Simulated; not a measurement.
## Optical spectrum of AsSe (model structure), level by level

Settings are changed, step by step, from a base run on AsSe (model structure). The structure is a model built here, which may or may not match a known phase.

Method: DFT, PBE, plane-wave PAW, default files, scalar-relativistic, independent-particle optical response without local fields.

This is a report of a sequence of runs, with most program output left out.

## (1) Set-up

The cell holds 4 atoms: 2 Se and 2 As. Cell: a = 3.841 Å, b = 3.841 Å, c = 29.924 Å, α = 90.0°, β = 90.0°, γ = 87.2°. All Bi replaced by As in a single layer of BiSe. Vacuum lies along c. The height across the vacuum is the one that the program set for its solve, not the one typed.

## (2) Relaxation

Spectra hang on bond lengths, so the cell is first brought to its minimum.

This step: DFT, PBE, plane-wave PAW, default files, scalar-relativistic, relaxation.

File input.yaml:

```yaml
crystal:
  lattice:
    - [3.84094718, 0.0, 0.0]
    - [0.19045694, 3.83622227, 0.0]
    - [0.0, 0.0, 19.3923721]
  atoms:
    - { symbol: Se, position: [0.96915538, 0.96915538, 0.44827331] }
    - { symbol: Se, position: [0.47540253, 0.47540253, 0.55172669] }
    - { symbol: As, position: [0.0, 0.0, 0.57894845] }
    - { symbol: As, position: [0.44455791, 0.44455791, 0.42105155] }
  periodic: [true, true, false]
kpoints:
  mp_grid: { grid: [7, 7, 1] }
scf:
  occupations: { method: fermi_dirac, width: 0.05 }
hamiltonian:
  xc: pbe
  pseudopotentials: { kind: paw }
output:
  forces: true
  stress: true
relax:
  f_tol: 0.02
  max_steps: 50
  cell: {}
```

The run is started by

```console
$ dft run input.yaml --threads 4 --pin off --max-ram 8192MiB --backend cpu --events-out ev --progress --plain --runs-dir out
```

Elapsed: 77 s, on 4 threads of Arm Neoverse V2, shared host; peak memory 0.99 GiB; 4.8 min of CPU time.

With the open boundary the program solves in a cell lengthened to 29.9 Å along the normal; volumes below are of that cell.

Relaxation path (22 of 25):

```csv
step,energy less that of the first step (eV),largest force component (eV/Å),volume (Å³)
1,0.0000,1.2498,440.92
2,-0.3118,0.1976,451.51
3,-0.3670,0.1290,472.91
4,-0.3930,0.0454,464.04
6,-0.3974,0.0063,462.31
7,-0.3978,0.0092,463.66
8,-0.3989,0.0419,467.31
9,-0.4075,0.1803,472.65
10,-0.5072,0.1899,504.01
11,-0.1312,2.2940,542.61
12,-0.5122,0.3254,516.35
14,-0.5591,0.0365,519.23
15,-0.5629,0.0288,517.17
16,-0.5072,0.3527,508.08
17,-0.5661,0.0545,519.14
18,-0.5663,0.0561,518.70
19,-0.5705,0.0128,517.02
20,-0.5709,0.0045,516.42
22*,-0.5742,0.0093,516.11
23,-0.5741,0.0192,516.86
24,-0.5743,0.0024,516.61
25*,-0.5743,0.0024,516.61
```

Relaxation steps marked * repeat the geometry before them on a plane-wave basis chosen anew for their cell, so energy and pressure can jump there. Other such steps can lie between the rows shown. Relaxation steps 11, 16, 23 were tried and not accepted.

Forces are held to the 4 operations that the run works with; a distortion that breaks them can't arise in this run.

```csv
cell as run,before,after,change
a (Å),3.841,4.155,+8.2 %
b (Å),3.841,4.155,+8.2 %
γ (°),87.16,89.48,+2.7 %
```

The atoms that moved most (Å, along periodic axes as changes of fractional coordinates times the final cell, across vacuum about the mean position):

```csv
atom,dx,dy,dz,length
As3,-0.230,-0.219,-0.520,0.609
As4,0.230,0.219,0.520,0.609
Se1,0.265,0.252,-0.304,0.476
Se2,-0.265,-0.252,0.304,0.476
```

The relaxed structure:

```xyz
4
Lattice="4.1542 -0.0842 0.0000 0.1219 4.1533 0.0000 0.0000 0.0000 29.9240" Properties=species:S:1:pos:R:3
Se    4.4090    4.1955    8.3888
Se    1.7681    1.6825   11.0036
As   -0.2298   -0.2187   10.7072
As    2.1308    2.0276    8.6851
```

The relaxation ends with a largest force component of 0.0024 eV/Å.

## (3) Spectrum

The spectrum is a sum over vertical transitions between filled and empty bands at the fixed density, so many empty bands are needed.

This step: DFT, PBE, plane-wave PAW, default files, scalar-relativistic, independent-particle optical response without local fields.

File input.yaml:

```yaml
crystal:
  lattice:
    - [4.1542321421, -0.0841777735, 0.0]
    - [0.1219172432, 4.1532958929, 0.0]
    - [0.0, 0.0, 17.61]
  atoms:
    - { symbol: Se, position: [1.0310687823, 1.0310687823, 0.425757207] }
    - { symbol: Se, position: [0.4134891277, 0.4134891277, 0.574242793] }
    - { symbol: As, position: [-0.0537405327, -0.0537405327, 0.5574127664] }
    - { symbol: As, position: [0.4982984427, 0.4982984427, 0.4425872336] }
kpoints:
  mp_grid: { grid: [9, 9, 1] }
scf:
  occupations: { method: fermi_dirac, width: 0.1 }
hamiltonian:
  xc: pbe
  pseudopotentials: { kind: paw }
output:
  optics:
    e_range: [0, 20]
    de: 0.05
    sigma: 0.05
    drude_damping: 0.1
    nscf_kmesh: { grid: [16, 16, 1] }
    bands: { spectra_wanted_up_to: 20 }
```

It took 2.9 min on 4 threads; peak memory 3 GiB; 9.8 min of CPU time.

Numbers from this step:

| Property | Result |
| --- | --- |
| strongest absorbance peak | 2.108 eV |
| peak absorbance | 17.20 % |
| bands summed | 153 |
| spectra valid up to | 29.96 eV |
| program's estimate of the k-sum error in Im epsilon | 0.61 % |
| electrons in the f-sum | 24.44 |

The absorbance of the free sheet has structure finer than the step of the table below, so its rows give means over 0.5 eV, whole bins alone (the curve runs from 0.3 to 20 eV). Peaks (eV: height): E ∥ x 0.70: 13.1, 2.10: 17.1, 2.50: 14.9, 5.00: 5.12, 8.50: 10.5, 8.95: 13.9; E ∥ y 0.70: 13.7, 2.10: 16.0, 2.50: 14.2, 5.00: 4.83, 8.50: 10.2, 8.95: 14.5.

Absorbance of the free sheet against photon energy; means over each step:

```csv
photon energy (eV),E ∥ x (%),E ∥ y (%)
1.0,7.35,7.57
1.5,3.28,3.24
2.0,8.45,7.97
2.5,11.2,10.6
3.0,6.13,5.85
3.5,3.84,3.70
4.0,3.24,3.15
4.5,3.59,3.44
5.0,3.83,3.67
5.5,3.09,3.11
6.0,2.98,2.95
6.5,2.85,2.87
7.0,2.88,2.89
7.5,4.18,4.13
8.0,8.37,8.33
8.5,9.02,8.85
9.0,10.4,10.6
9.5,7.81,7.85
10.0,7.11,7.13
10.5,6.84,6.83
11.0,5.40,5.43
11.5,5.13,5.12
12.0,4.79,4.80
12.5,4.57,4.60
13.0,4.29,4.31
13.5,3.55,3.59
14.0,3.61,3.61
14.5,3.01,3.01
15.0,3.18,3.19
15.5,3.22,3.22
16.0,3.08,3.08
16.5,2.58,2.61
17.0,2.68,2.69
17.5,2.06,2.05
18.0,1.94,1.95
18.5,1.74,1.77
19.0,1.81,1.84
19.5,1.52,1.52
```

## (4) Open boundary along the normal

A sheet's results per area should not hang on the cell's height; this step tests that.

input.yaml: that of step 3 with these lines changed.

```diff
@@ -10,2 +10,3 @@
     - { symbol: As, position: [0.4982984427, 0.4982984427, 0.4425872336] }
+  periodic: [true, true, false]
 kpoints:
```

Run time: 6.9 min. Hardware: 4 threads; peak memory 5.4 GiB; 24 min of CPU time.

Read-outs, printed or worked out from the files:

- bands summed: 213
- spectra valid up to: 31.01 eV
- program's estimate of the k-sum error in Im epsilon: 0.62 %
- electrons in the f-sum: 24.61

The absorbance of the free sheet, E ∥ x has structure finer than the step of the table below, so its rows give means over 1 eV, whole bins alone (the curve runs from 0.3 to 20 eV). Peaks (eV: height): base run 0.7: 13.1, 2.1: 17.1, 2.5: 14.9, 5.0: 5.12, 8.5: 10.5, 8.9: 13.9; open boundary along the normal 0.7: 13.1, 2.1: 17.1, 2.5: 14.9, 5.0: 5.12, 8.5: 10.6, 8.9: 13.5, 10.3: 8.51.

The runs together, line E ∥ x. Table of absorbance of the free sheet, E ∥ x by photon energy; means over each step:

```csv
photon energy (eV),base run (%),open boundary along the normal (%)
1,7.61,7.61
2,7.92,7.92
3,6.69,6.69
4,3.42,3.42
5,3.55,3.55
6,2.99,2.99
7,3.09,3.08
8,7.76,7.78
9,9.46,9.48
10,7.17,7.08
11,5.55,5.70
12,4.79,4.66
13,4.23,4.28
14,3.38,3.38
15,3.18,3.18
16,2.99,2.97
17,2.48,2.50
18,1.93,1.94
19,1.75,1.71
```

The strongest peak stays at 2.11 eV, at 2.4 times the base run's time.

## (5) Settings drawn wide

A setting or two is moved away from the usual value to see whether the spectrum cares.

input.yaml: that of step 4 with these lines changed.

```diff
@@ -10,3 +10,2 @@
     - { symbol: As, position: [0.4982984427, 0.4982984427, 0.4425872336] }
-  periodic: [true, true, false]
 kpoints:
@@ -15,2 +14,3 @@
   occupations: { method: fermi_dirac, width: 0.1 }
+  lower_state_search: light
 hamiltonian:
```

Wall time 2.9 min (4 threads); peak memory 3 GiB.

This step gave:

```
bands summed                                        : 153
spectra valid up to                                 : 29.96 eV
program's estimate of the k-sum error in Im epsilon : 0.61 %
electrons in the f-sum                              : 24.44
```

The absorbance of the free sheet, E ∥ x has structure finer than the step of the table below, so its rows give means over 0.5 eV, whole bins alone (the curve runs from 0.3 to 20 eV). Peaks (eV: height): base run 0.70: 13.1, 2.10: 17.1, 2.50: 14.9, 5.00: 5.12, 8.50: 10.5, 8.95: 13.9; settings drawn wide 0.70: 13.1, 2.10: 17.1, 2.50: 14.9, 5.00: 5.12, 8.50: 10.5, 8.95: 13.9.

The runs together, line E ∥ x. Absorbance of the free sheet, E ∥ x against photon energy; means over each step:

```csv
photon energy (eV),base run (%),settings drawn wide (%)
1.0,7.35,7.35
1.5,3.28,3.28
2.0,8.45,8.45
2.5,11.2,11.2
3.0,6.13,6.13
3.5,3.84,3.84
4.0,3.24,3.24
4.5,3.59,3.59
5.0,3.83,3.83
5.5,3.09,3.09
6.0,2.98,2.98
6.5,2.85,2.85
7.0,2.88,2.88
7.5,4.18,4.18
8.0,8.37,8.37
8.5,9.02,9.02
9.0,10.4,10.4
9.5,7.81,7.81
10.0,7.11,7.11
10.5,6.84,6.84
11.0,5.40,5.40
11.5,5.13,5.13
12.0,4.79,4.79
12.5,4.57,4.57
13.0,4.29,4.29
13.5,3.55,3.55
14.0,3.61,3.61
14.5,3.01,3.01
15.0,3.18,3.18
15.5,3.22,3.22
16.0,3.08,3.08
16.5,2.58,2.58
17.0,2.68,2.68
17.5,2.06,2.06
18.0,1.94,1.94
18.5,1.74,1.74
19.0,1.81,1.81
19.5,1.52,1.52
```

The strongest peak stays at 2.11 eV, at about the same cost.

## (6) One more variant

In this try the input is made faulty on purpose, to show what that does.

input.yaml: that of step 5 with these lines changed.

```diff
@@ -14,3 +14,3 @@
   occupations: { method: fermi_dirac, width: 0.1 }
-  lower_state_search: light
+  max_iter: 60
 hamiltonian:
@@ -21,3 +21,3 @@
     e_range: [0, 20]
-    de: 0.05
+    de: 1.0
     sigma: 0.05
```

Wall time 2.9 min (4 threads); peak memory 3 GiB.

The run finished. A setting was moved off its sound value on purpose, so it serves as a test and not as the result.

The fault put into the input: rows far coarser than the lines (output.optics.de = 1.0).

The base run's input doesn't have this fault.

## (7) Functional LDA

The cell stays as it is, so only the potential changes with the functional.

This step: DFT, LDA, plane-wave PAW, default files, scalar-relativistic, independent-particle optical response without local fields.

input.yaml: that of step 6 with these lines changed.

```diff
@@ -14,5 +14,4 @@
   occupations: { method: fermi_dirac, width: 0.1 }
-  max_iter: 60
 hamiltonian:
-  xc: pbe
+  xc: lda
   pseudopotentials: { kind: paw }
@@ -21,3 +20,3 @@
     e_range: [0, 20]
-    de: 1.0
+    de: 0.05
     sigma: 0.05
```

Elapsed: 2.9 min, on 4 threads; peak memory 3 GiB; 9.8 min of CPU time.

Numbers from this step:

* strongest absorbance peak: 2.044 eV
* peak absorbance: 16.77 %
* spectra valid up to: 30.22 eV
* program's estimate of the k-sum error in Im epsilon: 0.58 %
* electrons in the f-sum: 24.45

The absorbance of the free sheet, E ∥ x has structure finer than the step of the table below, so its rows give means over 0.5 eV, whole bins alone (the curve runs from 0.3 to 20 eV). Peaks (eV: height): base run 0.70: 13.1, 2.10: 17.1, 2.50: 14.9, 5.00: 5.12, 8.50: 10.5, 8.95: 13.9; functional LDA 0.70: 13.4, 2.05: 16.7, 2.45: 14.6, 4.95: 5.23, 8.40: 11.1, 8.90: 13.9, 10.35: 8.09.

The runs together, line E ∥ x. Absorbance of the free sheet, E ∥ x against photon energy; means over each step:

```csv
photon energy (eV),base run (%),functional LDA (%)
1.0,7.35,7.47
1.5,3.28,3.35
2.0,8.45,9.63
2.5,11.2,10.8
3.0,6.13,5.82
3.5,3.84,3.72
4.0,3.24,3.22
4.5,3.59,3.60
5.0,3.83,3.75
5.5,3.09,3.09
6.0,2.98,2.96
6.5,2.85,2.95
7.0,2.88,2.68
7.5,4.18,4.48
8.0,8.37,8.72
8.5,9.02,8.96
9.0,10.4,10.6
9.5,7.81,7.66
10.0,7.11,6.61
10.5,6.84,6.79
11.0,5.40,5.21
11.5,5.13,4.89
12.0,4.79,4.83
12.5,4.57,4.45
13.0,4.29,4.29
13.5,3.55,3.54
14.0,3.61,3.56
14.5,3.01,3.02
15.0,3.18,3.14
15.5,3.22,3.24
16.0,3.08,3.08
16.5,2.58,2.64
17.0,2.68,2.63
17.5,2.06,2.04
18.0,1.94,1.93
18.5,1.74,1.76
19.0,1.81,1.78
19.5,1.52,1.57
```

The strongest peak goes from 2.11 to 2.04 eV, at about the same cost.

## (8) Functional PBEsol

Another local or semilocal functional on the same cell shows how much of the result is the choice of functional.

This step: DFT, PBEsol, plane-wave PAW, default files, scalar-relativistic, independent-particle optical response without local fields.

input.yaml: that of step 7 with these lines changed.

```diff
@@ -15,3 +15,3 @@
 hamiltonian:
-  xc: lda
+  xc: pbesol
   pseudopotentials: { kind: paw }
```

The job ended after 3 min (4 threads; peak memory 3 GiB; 10 min of CPU time).

Numbers from this step:

| Item | Value |
| --- | --- |
| strongest absorbance peak | 2.091 eV |
| peak absorbance | 17.53 % |
| spectra valid up to | 30.05 eV |
| program's estimate of the k-sum error in Im epsilon | 0.6 % |

The absorbance of the free sheet, E ∥ x has structure finer than the step of the table below, so its rows give means over 0.5 eV, whole bins alone (the curve runs from 0.3 to 20 eV). Peaks (eV: height): base run 0.70: 13.1, 2.10: 17.1, 2.50: 14.9, 5.00: 5.12, 8.50: 10.5, 8.95: 13.9; functional PBEsol 0.70: 13.0, 2.10: 17.5, 2.50: 14.5, 5.00: 5.23, 8.45: 10.4, 8.95: 13.7.

The runs together, line E ∥ x. Table of absorbance of the free sheet, E ∥ x by photon energy; means over each step:

```csv
photon energy (eV),base run (%),functional PBEsol (%)
1.0,7.35,7.38
1.5,3.28,3.33
2.0,8.45,9.11
2.5,11.2,10.9
3.0,6.13,6.00
3.5,3.84,3.78
4.0,3.24,3.23
4.5,3.59,3.61
5.0,3.83,3.85
5.5,3.09,3.13
6.0,2.98,3.09
6.5,2.85,2.97
7.0,2.88,3.02
7.5,4.18,4.88
8.0,8.37,8.63
8.5,9.02,8.80
9.0,10.4,10.5
9.5,7.81,7.63
10.0,7.11,7.01
10.5,6.84,6.69
11.0,5.40,5.21
11.5,5.13,4.93
12.0,4.79,4.73
12.5,4.57,4.42
13.0,4.29,4.22
13.5,3.55,3.47
14.0,3.61,3.53
14.5,3.01,2.95
15.0,3.18,3.12
15.5,3.22,3.19
16.0,3.08,3.01
16.5,2.58,2.56
17.0,2.68,2.64
17.5,2.06,2.01
18.0,1.94,1.90
18.5,1.74,1.72
19.0,1.81,1.76
19.5,1.52,1.51
```

The strongest peak goes from 2.11 to 2.09 eV, at about the same cost.

## (9) Runs side by side

Missteps, static runs and runs along another axis are left out of this table.

Times are for 4 threads of Arm Neoverse V2, shared host. The runs compared:

```csv
no.,run,strongest absorbance peak (eV),time,memory (GiB)
1,spectrum,2.108,2.9 min,3.0
2,open boundary along the normal,2.108,6.9 min,5.4
3,settings drawn wide,2.108,2.9 min,3.0
4,functional LDA,2.044,2.9 min,3.0
5,functional PBEsol,2.091,3 min,3.0
```

## (10) Outcome

* strongest absorbance peak: 2.11 eV
* peak absorbance: 17.2 %

What this shows: In the base run the highest peak of the absorbance, the carriers’ rise at the lowest energies apart, is 17.2 % of normally incident light, at 2.11 eV (E ∥ x, up to 20 eV). The carriers' damping of 0.1 eV is typed, not computed; it shapes the response at the lowest energies. In the base run the cell is 17.6 Å high, and the in-plane polarisability is (ε − 1) times that height over 4π; a run in another cell uses its own height. The Fermi-Dirac width of 0.1 eV acts as an electron temperature of 1200 K in the carriers' term.

[Logs are printed without paths, hosts, clocks, repeated set-up lines and the standing remarks that a program may print on its own settings, such as how far it seeks lower states.]

[Hosts, paths, dates, database ids (printed as entryN), source tags and the programs' standing remarks are cut or masked in the printed files.]
